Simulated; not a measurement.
## CsBr (Pm-3m): relaxing the cell for a phonon run

Task: relax CsBr (Pm-3m) tightly.

Calculated with an electronic-structure code; DFT PBE, scalar-relativistic, plane waves, PAW.

This is a report of a sequence of runs, with most program output left out.

The database entry behind the starting cell differs from later determinations by our own check (0.1 to 0.3 % short, probably kX units), so it need not match the best structure at ambient conditions.

**1. Set-up**

Symmetry: Pm-3m, No. 221, cubic system. The conventional cell has a = 4.286 Å, b = 4.286 Å, c = 4.286 Å, α = 90.00°, β = 90.00°, γ = 90.00°. Nearest to Cs lie 8 Br at 3.71 Å. Br has 8 Cs at 3.71 Å nearest. Farther neighbours and most contacts between anions are not listed.

**2. Probe on a coarse mesh**

First a cheap look: the gap decides the mesh and the occupations, the pressure tells how far the cell has to move.

File input.yaml:

```yaml
crystal:
  lattice:
    - [4.286, 0.0, 0.0]
    - [0.0, 4.286, 0.0]
    - [0.0, 0.0, 4.286]
  atoms:
    - { symbol: Cs, position: [0.0, 0.0, 0.0] }
    - { symbol: Br, position: [0.5, 0.5, 0.5] }
kpoints:
  mp_grid: { grid: [4, 4, 4] }
hamiltonian:
  xc: pbe
scf:
  occupations: { method: gaussian, width: 0.1 }
output:
  forces: true
  stress: true
  eigenvalues: true
```

On the command line:

```bash
$ dft run input.yaml --threads 4 --pin off --max-ram 7168MiB --backend cpu --events-out ev --progress --plain --runs-dir out
```

Elapsed: 0.39 s, on 4 threads of Arm Neoverse V1, shared host; peak memory 0.31 GiB; 1.1 s of CPU time.

A gap read on the k-mesh alone can miss the band edges.

This step gave:

| Property | Result |
| --- | --- |
| pressure | 1.060 GPa |
| gap on the k-mesh | 4.528 eV |
| volume per atom | 39.37 Å³ |
| direct gap on mesh | 4.528 eV |

The coarse mesh shows a gap of 4.53 eV and a pressure of 1.1 GPa.

**3. Bringing the structure to rest**

Harmonic phonons are second derivatives at a point where the forces vanish, and they are wanted at zero stress, so atoms and cell are relaxed first.

input.yaml, the sections that differ from step 2:

```yaml
kpoints:
  mp_grid: { grid: [6, 6, 6] }
scf:
  occupations: { method: gaussian, width: 0.02 }
output:
  forces: true
  stress: true
  eigenvalues: true
  write_density: true
  write_potential: true
  elf: true
  volumetric_format: npy
relax:
  adjacent_minimum: "off"
  f_tol: 0.005
  max_steps: 80
  cell: { stress_tol: 0.05 }
# crystal, hamiltonian: as in step 2
```

Wall time 2.4 s (4 threads); peak memory 0.36 GiB.

Step by step:

| step | energy less that of the first step (eV) | largest force component (eV/Å) | pressure (GPa) | volume (Å³) |
| --- | --- | --- | --- | --- |
| 1 | 0.0000 | 0.0000 | 1.05 | 78.73 |
| 2 | -0.0113 | 0.0000 | 0.60 | 80.95 |
| 3 | -0.0177 | 0.0000 | 0.07 | 84.12 |
| 4 | -0.0178 | 0.0000 | 0.01 | 84.56 |
| 5* | -0.0179 | 0.0000 | 0.00 | 84.56 |

Relaxation steps marked * repeat the geometry before them on a plane-wave basis chosen anew for their cell, so energy and pressure can jump there.

The run keeps the 48 symmetry operations that it works with, so distortions that break them were not tested.

```csv
"conventional cell, symmetrised",before,after,change
a (Å),4.286,4.389,+2.4 %
b (Å),4.286,4.389,+2.4 %
c (Å),4.286,4.389,+2.4 %
volume (Å³/atom),39.37,42.28,+7.4 %
```

The relaxed structure:

```xyz
2
Lattice="4.3893 0.0000 0.0000 0.0000 4.3893 0.0000 0.0000 0.0000 4.3893" Properties=species:S:1:pos:R:3 pbc="T T T"
Cs    0.0000    0.0000    0.0000
Br    2.1947    2.1947    2.1947
```

This step gave:

* pressure: 0.004413 GPa
* gap on the k-mesh: 4.255 eV
* volume per atom: 42.28 Å³
* direct gap on mesh: 4.275 eV

ELF in the ac plane at fractional y = 0.500, with atoms of Br within 0.2 Å of it. It is the smooth field of the valence electrons, not physical close to the nuclei.

Ten even steps from '0' (0.00) to '9' (0.87), each cell a mean:
```
00000011100000
00002345431000
00036788875200
00268999997510
01589998999730
01689831599841
02699600189851
01699720399841
01589976899730
00379999998620
00147899886300
00013566652000
00000112110000
00000000000000
```
Columns run along a (4.4 Å), rows up along c (4.4 Å). Atoms in or near the plane, at fractional coordinates: Br at (0.50, 0.50).

Valence density in the ac plane at fractional y = 0.500, with atoms of Br within 0.2 Å of it. It is the smooth field of the valence electrons, not physical close to the nuclei.

Ten even steps from '_' (0.0 e/Å³) to '@' (1.1 e/Å³), each cell a mean:
```
____________________________
____________________________
__________..........________
________..--++++==::..______
______..--##@@@@@@++::..____
______::**@@%%**@@@@==..____
______::##@@==..**@@++..____
______::**@@##==%%@@++..____
______..==%%@@@@@@##--..____
______..::==**##**--..______
________....::::::..________
____________________________
____________________________
____________________________
```
Columns run along a (4.4 Å), rows up along c (4.4 Å). Atoms in or near the plane, at fractional coordinates: Br at (0.50, 0.50).

Electrostatic potential energy in the ac plane at fractional y = 0.500, with atoms of Br within 0.2 Å of it. With pseudopotentials it is smooth inside the atoms' cores, unlike the true potential.

Values in eV, 14 rows by 14 columns, each cell a mean:
```
  6   7   7   8   8   9   9   9   9   8   8   7   7   7
  7   7   7   8   8   8   9   9   8   8   8   8   7   7
  7   7   8   8   8   7   7   7   7   8   8   8   8   7
  8   8   8   8   7   3  -1  -3   1   5   7   8   8   8
  8   8   8   7   3 -12 -31 -38 -25  -4   5   8   8   8
  9   9   8   6  -5 -40 -63 -65 -58 -25   1   7   8   9
  9   9   8   5 -11 -53 -67 -67 -65 -38  -3   7   9   9
  9   9   8   5  -8 -47 -66 -67 -63 -31  -1   7   9   9
  9   9   8   7   1 -23 -47 -53 -40 -12   3   7   8   9
  8   8   8   8   6   1  -8 -11  -5   3   7   8   8   8
  8   8   8   8   8   7   5   5   6   7   8   8   8   8
  7   7   8   8   8   8   8   8   8   8   8   8   7   7
  6   7   7   8   8   9   9   9   9   8   8   7   7   7
  6   6   7   8   8   9   9   9   9   8   8   7   7   6
```
Columns run along a (4.4 Å; values clipped at the 3rd and 97th percentile), rows up along c (4.4 Å). Atoms in or near the plane, at fractional coordinates: Br at (0.50, 0.50).

In this step the volume went from 39.37 to 42.28 Å³/atom.

**4. Relaxing to small forces for the phonons**

Phonons need a cell at rest on their own settings, so the relaxation is repeated with tight tolerances on forces and stress, using the mesh and the filling of the phonon run that follows.

File input.yaml:

```yaml
crystal:
  lattice:
    - [4.3893102035, 0.0, 0.0]
    - [0.0, 4.3893102035, 0.0]
    - [0.0, 0.0, 4.3893102035]
  atoms:
    - { symbol: Cs, position: [0.0, 0.0, 0.0] }
    - { symbol: Br, position: [0.5, 0.5, 0.5] }
kpoints:
  mp_grid: { grid: [8, 8, 8] }
hamiltonian:
  xc: pbe
scf:
  occupations: { method: fixed }
output:
  forces: true
  stress: true
  eigenvalues: true
relax:
  adjacent_minimum: "off"
  f_tol: 0.001
  max_steps: 60
  cell: { stress_tol: 0.01 }
```

Wall time 1.6 s (4 threads); peak memory 0.37 GiB.

Little changed from the start: no atom moved by 0.005 Å and no cell edge by 0.1 %.

Numbers from this step:

```
pressure : 0.004228 GPa
```

The forces vanish by symmetry and the pressure is 0.004 GPa, within the tolerances set. The cell now holds 42.28 Å³/atom.

**5. Results**

```yaml
space_group_after_relaxation_within_0p01_a: Pm-3m
lattice_constant_a: 4.389 Å
lattice_constant_b: 4.389 Å
lattice_constant_c: 4.389 Å
volume_per_atom: 42.3 Å³
gap_on_the_k_mesh: 4.25 eV
```

The forces vanish by symmetry and the pressure is 0.004 GPa, within the tolerances set. The cell now holds 42.28 Å³/atom. The relaxation keeps the symmetry of its start, so it says nothing on stability against lower symmetry. Spin-orbit coupling is left out, which can matter for the heavy elements here.

[Logs are printed without paths, hosts, clocks, repeated set-up lines and the standing remarks that a program may print on its own settings, such as how far it seeks lower states.]

[Hosts, paths, dates, database ids (printed as entryN), source tags and the programs' standing remarks are cut or masked in the printed files.]
